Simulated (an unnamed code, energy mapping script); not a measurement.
**CrI2: exchange couplings from total energies**

Wanted: the magnetic order of CrI2, its couplings and an estimate of its ordering temperature, by LDA+U (3.5 eV).

Main program and level: unnamed code; LDA with U = 3.5 eV on Cr d, ortho-atomic projectors; plane waves, U on orthogonalised atomic orbitals unless named otherwise, collinear spin, no spin–orbit coupling.

Most raw output is cut from this account.

### Step 1. The structure

Symmetry: C2/m, No. 12, monoclinic system. Conventional cell: a = 7.871 Å, b = 3.947 Å, c = 8.096 Å, α = 90.00°, β = 115.40°, γ = 90.00°. Cr has 6 I at 2.74 to 3.37 Å nearest. I has 3 Cr at 2.74 to 3.37 Å nearest. Farther neighbours and most contacts between anions are not listed.

The cell comes from a database of computed structures, and need not be the one that the compound takes in experiment.

The U corrects the self-interaction that lets semilocal functionals spread d and f electrons too far. Its value here is typed, not computed.

### Step 2. One set of occupation matrices for all orders

A corrected shell can settle in several orbital fillings. One parallel run, with an occupation width a fifth wider than the orders use, therefore is to supply the occupation matrices. All orders start from them.

Contents of input.yaml:

```yaml
crystal:
  lattice:
    - [3.935452, -1.973483, 0.0]
    - [3.935452, 1.973483, 0.0]
    - [-3.472495, 0.0, 7.313896]
  atoms:
    - { symbol: Cr, position: [0.0, 0.0, 0.0], spin: 3.0 }
    - { symbol: I, position: [0.276363, 0.276363, 0.776738] }
    - { symbol: I, position: [0.723637, 0.723637, 0.223262] }
magnetization:
  spin_polarized: true
kpoints:
  mp_grid: { grid: [8, 8, 4] }
hamiltonian:
  xc: lda
  hubbard:
    sites: [{ species: Cr, l: d, u_eff: 3.5 }]
    projectors: ortho-atomic
scf:
  occupations: { method: fermi_dirac, width: 0.06 }
output:
  eigenvalues: true
```

Command:

```
$ dft run input.yaml --threads 4 --pin off --max-ram 8192MiB --backend cpu --events-out ev --progress --plain --runs-dir out
```

It took 10 s on 4 threads of Arm Neoverse V1, shared host; peak memory 0.75 GiB.

Read from the output:

| Quantity | Value |
| --- | --- |
| final state | ferromagnetic |
| electrons in the corrected shells | 4.759 e |
| largest moment | 3.761 μB |

### Step 3. Run 1 (parallel; cell A, 6 atoms)

The parallel order is the zero of energy for this cell and mesh.

Contents of input.yaml:

```yaml
crystal:
  lattice:
    - [-3.935452, 1.973483, 0.0]
    - [3.935452, 5.920449, 0.0]
    - [-0.462957, -1.973483, -7.313896]
  atoms:
    - { symbol: Cr, position: [0.5, 0.5, 0.0], spin: 3.0 }
    - { symbol: Cr, position: [0.0, 0.0, 0.0], spin: 3.0 }
    - { symbol: I, position: [0.4738245, 0.2498125, 0.223262] }
    - { symbol: I, position: [0.9738245, 0.7498125, 0.223262] }
    - { symbol: I, position: [0.5261755, 0.7501875, 0.776738] }
    - { symbol: I, position: [0.0261755, 0.2501875, 0.776738] }
magnetization:
  spin_polarized: true
kpoints:
  mp_grid: { grid: [6, 4, 4] }
hamiltonian:
  xc: lda
  hubbard:
    sites:
      - { species: Cr, l: d, u_eff: 3.5 }
      - { site: 0, l: d, u_eff: 3.5, starting_ns: [{ spin: up, occupation_matrix: cr1_major }, { spin: down, occupation_matrix: cr1_minor }] }
      - { site: 1, l: d, u_eff: 3.5, starting_ns: [{ spin: up, occupation_matrix: cr1_major }, { spin: down, occupation_matrix: cr1_minor }] }
    projectors: ortho-atomic
    occupation_matrices:
      cr1_major:
        matrix:
          - [0.995, 0.001, 0.0, 0.0, 0.0]
          - [0.001, 0.99, 0.0, -0.004, 0.0]
          - [0.0, 0.0, 0.602, 0.0, 0.234]
          - [0.0, -0.004, 0.0, 0.991, 0.0]
          - [0.0, 0.0, 0.234, 0.0, 0.856]
      cr1_minor:
        matrix:
          - [0.032, -0.006, 0.0, 0.002, 0.0]
          - [-0.006, 0.045, 0.0, 0.012, 0.0]
          - [0.0, 0.0, 0.135, 0.0, -0.064]
          - [0.002, 0.012, 0.0, 0.045, 0.0]
          - [0.0, 0.0, -0.064, 0.0, 0.068]
scf:
  occupations: { method: fermi_dirac, width: 0.05 }
output:
  eigenvalues: true
```

It took 28 s on 4 threads; peak memory 1.4 GiB; 1.8 min of CPU time.

Spin moment in the sphere by atom:

```csv
atom,spin moment in the sphere (μB)
Cr1,3.76
Cr2,3.76
I3,-0.08
I4,-0.08
I5,-0.08
I6,-0.08
```

The run ends ferromagnetic.

### Step 4. Run 2 (compensated +−; cell A, 6 atoms)

This order reverses 2 of the 2 neighbours at 3.95 Å, 2 of the 4 neighbours at 4.40 Å and 2 of the 4 neighbours at 7.11 Å, counted for an average magnetic atom.

input.yaml: that of step 3 with these lines changed.

```diff
@@ -7,3 +7,3 @@
     - { symbol: Cr, position: [0.5, 0.5, 0.0], spin: 3.0 }
-    - { symbol: Cr, position: [0.0, 0.0, 0.0], spin: 3.0 }
+    - { symbol: Cr, position: [0.0, 0.0, 0.0], spin: -3.0 }
     - { symbol: I, position: [0.4738245, 0.2498125, 0.223262] }
@@ -22,3 +22,3 @@
       - { site: 0, l: d, u_eff: 3.5, starting_ns: [{ spin: up, occupation_matrix: cr1_major }, { spin: down, occupation_matrix: cr1_minor }] }
-      - { site: 1, l: d, u_eff: 3.5, starting_ns: [{ spin: up, occupation_matrix: cr1_major }, { spin: down, occupation_matrix: cr1_minor }] }
+      - { site: 1, l: d, u_eff: 3.5, starting_ns: [{ spin: up, occupation_matrix: cr1_minor }, { spin: down, occupation_matrix: cr1_major }] }
     projectors: ortho-atomic
```

The job ended after 16 s (4 threads; peak memory 1.4 GiB; 60 s of CPU time).

Spin moment in the sphere by atom:

```csv
atom,spin moment in the sphere (μB)
Cr1,3.74
Cr2,-3.74
I3,-0.01
I4,0.01
I5,-0.01
I6,0.01
```

The run ends antiferromagnetic, 4.52 meV a magnetic atom above the parallel order of its cell.

### Step 5. Run 3 (parallel; cell B, 6 atoms)

The parallel order again, as the reference for this cell.

This run holds the same structure in another cell (a 4.403 → 3.947 Å, b 7.109 → 7.590 Å, c 7.590 → 7.871 Å, α 104.5 → 93.5°, β 93.6 → 90.0°, γ 97.0 → 105.1°).

Contents of input.yaml:

```yaml
crystal:
  lattice:
    - [0.0, -3.946966, 0.0]
    - [0.462957, 1.973483, 7.313896]
    - [-7.870904, 0.0, 0.0]
  atoms:
    - { symbol: Cr, position: [0.5, 0.0, 0.5], spin: 3.0 }
    - { symbol: Cr, position: [0.0, 0.0, 0.0], spin: 3.0 }
    - { symbol: I, position: [0.888369, 0.776738, 0.612006] }
    - { symbol: I, position: [0.388369, 0.776738, 0.112006] }
    - { symbol: I, position: [0.611631, 0.223262, 0.887994] }
    - { symbol: I, position: [0.111631, 0.223262, 0.387994] }
magnetization:
  spin_polarized: true
kpoints:
  mp_grid: { grid: [7, 7, 4] }
hamiltonian:
  xc: lda
  hubbard:
    sites:
      - { species: Cr, l: d, u_eff: 3.5 }
      - { site: 0, l: d, u_eff: 3.5, starting_ns: [{ spin: up, occupation_matrix: cr1_major }, { spin: down, occupation_matrix: cr1_minor }] }
      - { site: 1, l: d, u_eff: 3.5, starting_ns: [{ spin: up, occupation_matrix: cr1_major }, { spin: down, occupation_matrix: cr1_minor }] }
    projectors: ortho-atomic
    occupation_matrices:
      cr1_major:
        matrix:
          - [0.995, 0.001, 0.0, 0.0, 0.0]
          - [0.001, 0.99, 0.0, -0.004, 0.0]
          - [0.0, 0.0, 0.602, 0.0, 0.234]
          - [0.0, -0.004, 0.0, 0.991, 0.0]
          - [0.0, 0.0, 0.234, 0.0, 0.856]
      cr1_minor:
        matrix:
          - [0.032, -0.006, 0.0, 0.002, 0.0]
          - [-0.006, 0.045, 0.0, 0.012, 0.0]
          - [0.0, 0.0, 0.135, 0.0, -0.064]
          - [0.002, 0.012, 0.0, 0.045, 0.0]
          - [0.0, 0.0, -0.064, 0.0, 0.068]
scf:
  occupations: { method: fermi_dirac, width: 0.05 }
output:
  eigenvalues: true
```

Elapsed: 45 s, on 4 threads; peak memory 1.6 GiB.

The run ends ferromagnetic. For each magnetic atom its energy differs from the parallel run of the first cell by 0.17 meV, an error that one common reference would have brought in.

### Step 6. Order 4: compensated +−, cell B of 6 atoms

This order reverses 0 of the 2 neighbours at 3.95 Å, 4 of the 4 neighbours at 4.40 Å and 4 of the 4 neighbours at 7.11 Å, counted for an average magnetic atom.

input.yaml: that of step 5 with these lines changed.

```diff
@@ -7,3 +7,3 @@
     - { symbol: Cr, position: [0.5, 0.0, 0.5], spin: 3.0 }
-    - { symbol: Cr, position: [0.0, 0.0, 0.0], spin: 3.0 }
+    - { symbol: Cr, position: [0.0, 0.0, 0.0], spin: -3.0 }
     - { symbol: I, position: [0.888369, 0.776738, 0.612006] }
@@ -22,3 +22,3 @@
       - { site: 0, l: d, u_eff: 3.5, starting_ns: [{ spin: up, occupation_matrix: cr1_major }, { spin: down, occupation_matrix: cr1_minor }] }
-      - { site: 1, l: d, u_eff: 3.5, starting_ns: [{ spin: up, occupation_matrix: cr1_major }, { spin: down, occupation_matrix: cr1_minor }] }
+      - { site: 1, l: d, u_eff: 3.5, starting_ns: [{ spin: up, occupation_matrix: cr1_minor }, { spin: down, occupation_matrix: cr1_major }] }
     projectors: ortho-atomic
```

Elapsed: 36 s, on 4 threads; peak memory 1.6 GiB; 2.4 min of CPU time.

The run ends antiferromagnetic, 2.52 meV a magnetic atom below the parallel order of its cell.

### Step 7. Run 5 (parallel; cell C, 9 atoms)

A new cell needs its own zero of energy.

Contents of input.yaml:

```yaml
crystal:
  lattice:
    - [-3.935452, 1.973483, 0.0]
    - [0.462957, 1.973483, 7.313896]
    - [3.935452, 9.867415, 0.0]
  atoms:
    - { symbol: Cr, position: [0.666666667, 0.0, 0.666666667], spin: 3.0 }
    - { symbol: Cr, position: [0.333333333, 0.0, 0.333333333], spin: 3.0 }
    - { symbol: Cr, position: [0.0, 0.0, 0.0], spin: 3.0 }
    - { symbol: I, position: [0.723887, 0.776738, 0.499875] }
    - { symbol: I, position: [0.390553667, 0.776738, 0.166541667] }
    - { symbol: I, position: [0.057220333, 0.776738, 0.833208333] }
    - { symbol: I, position: [0.609446333, 0.223262, 0.833458333] }
    - { symbol: I, position: [0.276113, 0.223262, 0.500125] }
    - { symbol: I, position: [0.942779667, 0.223262, 0.166791667] }
magnetization:
  spin_polarized: true
kpoints:
  mp_grid: { grid: [6, 4, 3] }
hamiltonian:
  xc: lda
  hubbard:
    sites:
      - { species: Cr, l: d, u_eff: 3.5 }
      - { site: 0, l: d, u_eff: 3.5, starting_ns: [{ spin: up, occupation_matrix: cr1_major }, { spin: down, occupation_matrix: cr1_minor }] }
      - { site: 1, l: d, u_eff: 3.5, starting_ns: [{ spin: up, occupation_matrix: cr1_major }, { spin: down, occupation_matrix: cr1_minor }] }
      - { site: 2, l: d, u_eff: 3.5, starting_ns: [{ spin: up, occupation_matrix: cr1_major }, { spin: down, occupation_matrix: cr1_minor }] }
    projectors: ortho-atomic
    occupation_matrices:
      cr1_major:
        matrix:
          - [0.995, 0.001, 0.0, 0.0, 0.0]
          - [0.001, 0.99, 0.0, -0.004, 0.0]
          - [0.0, 0.0, 0.602, 0.0, 0.234]
          - [0.0, -0.004, 0.0, 0.991, 0.0]
          - [0.0, 0.0, 0.234, 0.0, 0.856]
      cr1_minor:
        matrix:
          - [0.032, -0.006, 0.0, 0.002, 0.0]
          - [-0.006, 0.045, 0.0, 0.012, 0.0]
          - [0.0, 0.0, 0.135, 0.0, -0.064]
          - [0.002, 0.012, 0.0, 0.045, 0.0]
          - [0.0, 0.0, -0.064, 0.0, 0.068]
scf:
  occupations: { method: fermi_dirac, width: 0.05 }
output:
  eigenvalues: true
```

Run time: 51 s. Hardware: 4 threads; peak memory 2.3 GiB; 3.3 min of CPU time.

The run ends ferromagnetic. For each magnetic atom its energy differs from the parallel run of the first cell by 0.00 meV, an error that one common reference would have brought in.

### Step 8. Uncompensated ++− start in cell C (9 atoms)

This order reverses 1.33 of the 2 neighbours at 3.95 Å, 1.33 of the 4 neighbours at 4.40 Å and 2.67 of the 4 neighbours at 7.11 Å, counted for an average magnetic atom.

input.yaml: that of step 7 with these lines changed.

```diff
@@ -8,3 +8,3 @@
     - { symbol: Cr, position: [0.333333333, 0.0, 0.333333333], spin: 3.0 }
-    - { symbol: Cr, position: [0.0, 0.0, 0.0], spin: 3.0 }
+    - { symbol: Cr, position: [0.0, 0.0, 0.0], spin: -3.0 }
     - { symbol: I, position: [0.723887, 0.776738, 0.499875] }
@@ -26,3 +26,3 @@
       - { site: 1, l: d, u_eff: 3.5, starting_ns: [{ spin: up, occupation_matrix: cr1_major }, { spin: down, occupation_matrix: cr1_minor }] }
-      - { site: 2, l: d, u_eff: 3.5, starting_ns: [{ spin: up, occupation_matrix: cr1_major }, { spin: down, occupation_matrix: cr1_minor }] }
+      - { site: 2, l: d, u_eff: 3.5, starting_ns: [{ spin: up, occupation_matrix: cr1_minor }, { spin: down, occupation_matrix: cr1_major }] }
     projectors: ortho-atomic
```

Wall time 51 s (4 threads); peak memory 2.2 GiB.

The run ends ferrimagnetic, 0.84 meV a magnetic atom above the parallel order of its cell.

### Step 9. Order 7: parallel, cell D of 9 atoms

This run holds the same structure in another cell (a 4.403 → 3.947 Å, c 10.623 → 11.970 Å, α 74.7 → 84.1°, β 85.1 → 80.5°, γ 86.4 → 74.9°).

Contents of input.yaml:

```yaml
crystal:
  lattice:
    - [0.0, 3.946966, 0.0]
    - [0.462957, 1.973483, 7.313896]
    - [11.806356, 1.973483, 0.0]
  atoms:
    - { symbol: Cr, position: [0.0, 0.0, 0.0], spin: 3.0 }
    - { symbol: Cr, position: [0.333333333, 0.0, 0.333333333], spin: 3.0 }
    - { symbol: Cr, position: [0.666666667, 0.0, 0.666666667], spin: 3.0 }
    - { symbol: I, position: [0.648966333, 0.776738, 0.925329333] }
    - { symbol: I, position: [0.982299667, 0.776738, 0.258662667] }
    - { symbol: I, position: [0.315633, 0.776738, 0.591996] }
    - { symbol: I, position: [0.684367, 0.223262, 0.408004] }
    - { symbol: I, position: [0.017700333, 0.223262, 0.741337333] }
    - { symbol: I, position: [0.351033667, 0.223262, 0.074670667] }
magnetization:
  spin_polarized: true
kpoints:
  mp_grid: { grid: [7, 7, 7] }
hamiltonian:
  xc: lda
  hubbard:
    sites:
      - { species: Cr, l: d, u_eff: 3.5 }
      - { site: 0, l: d, u_eff: 3.5, starting_ns: [{ spin: up, occupation_matrix: cr1_major }, { spin: down, occupation_matrix: cr1_minor }] }
      - { site: 1, l: d, u_eff: 3.5, starting_ns: [{ spin: up, occupation_matrix: cr1_major }, { spin: down, occupation_matrix: cr1_minor }] }
      - { site: 2, l: d, u_eff: 3.5, starting_ns: [{ spin: up, occupation_matrix: cr1_major }, { spin: down, occupation_matrix: cr1_minor }] }
    projectors: ortho-atomic
    occupation_matrices:
      cr1_major:
        matrix:
          - [0.995, 0.001, 0.0, 0.0, 0.0]
          - [0.001, 0.99, 0.0, -0.004, 0.0]
          - [0.0, 0.0, 0.602, 0.0, 0.234]
          - [0.0, -0.004, 0.0, 0.991, 0.0]
          - [0.0, 0.0, 0.234, 0.0, 0.856]
      cr1_minor:
        matrix:
          - [0.032, -0.006, 0.0, 0.002, 0.0]
          - [-0.006, 0.045, 0.0, 0.012, 0.0]
          - [0.0, 0.0, 0.135, 0.0, -0.064]
          - [0.002, 0.012, 0.0, 0.045, 0.0]
          - [0.0, 0.0, -0.064, 0.0, 0.068]
scf:
  occupations: { method: fermi_dirac, width: 0.05 }
output:
  eigenvalues: true
```

Wall time 2.3 min (4 threads); peak memory 4.4 GiB.

The run ends ferromagnetic. For each magnetic atom its energy differs from the parallel run of the first cell by 0.15 meV, an error that one common reference would have brought in.

### Step 10. Uncompensated ++− start in cell D (9 atoms)

This order reverses 0 of the 2 neighbours at 3.95 Å, 2.67 of the 4 neighbours at 4.40 Å and 2.67 of the 4 neighbours at 7.11 Å, counted for an average magnetic atom.

input.yaml: that of step 9 with these lines changed.

```diff
@@ -8,3 +8,3 @@
     - { symbol: Cr, position: [0.333333333, 0.0, 0.333333333], spin: 3.0 }
-    - { symbol: Cr, position: [0.666666667, 0.0, 0.666666667], spin: 3.0 }
+    - { symbol: Cr, position: [0.666666667, 0.0, 0.666666667], spin: -3.0 }
     - { symbol: I, position: [0.648966333, 0.776738, 0.925329333] }
@@ -26,3 +26,3 @@
       - { site: 1, l: d, u_eff: 3.5, starting_ns: [{ spin: up, occupation_matrix: cr1_major }, { spin: down, occupation_matrix: cr1_minor }] }
-      - { site: 2, l: d, u_eff: 3.5, starting_ns: [{ spin: up, occupation_matrix: cr1_major }, { spin: down, occupation_matrix: cr1_minor }] }
+      - { site: 2, l: d, u_eff: 3.5, starting_ns: [{ spin: up, occupation_matrix: cr1_minor }, { spin: down, occupation_matrix: cr1_major }] }
     projectors: ortho-atomic
```

Wall time 3.1 min (4 threads); peak memory 4.5 GiB.

The run ends ferrimagnetic, 0.90 meV a magnetic atom below the parallel order of its cell.

(Continued in part 2 of 2.)

[Logs and program files are shortened in this print: banners, set-up blocks, solver, clock and traceback lines can be left out without a mark of their own.]

[Logs are printed without paths, hosts, clocks, repeated set-up lines and the standing remarks that a program may print on its own settings, such as how far it seeks lower states.]

[Hosts, paths, dates, database ids (printed as entryN), source tags and the programs' standing remarks are cut or masked in the printed files.]

[Where a cell is said to come from a database of computed structures, the database is the Materials Project.]
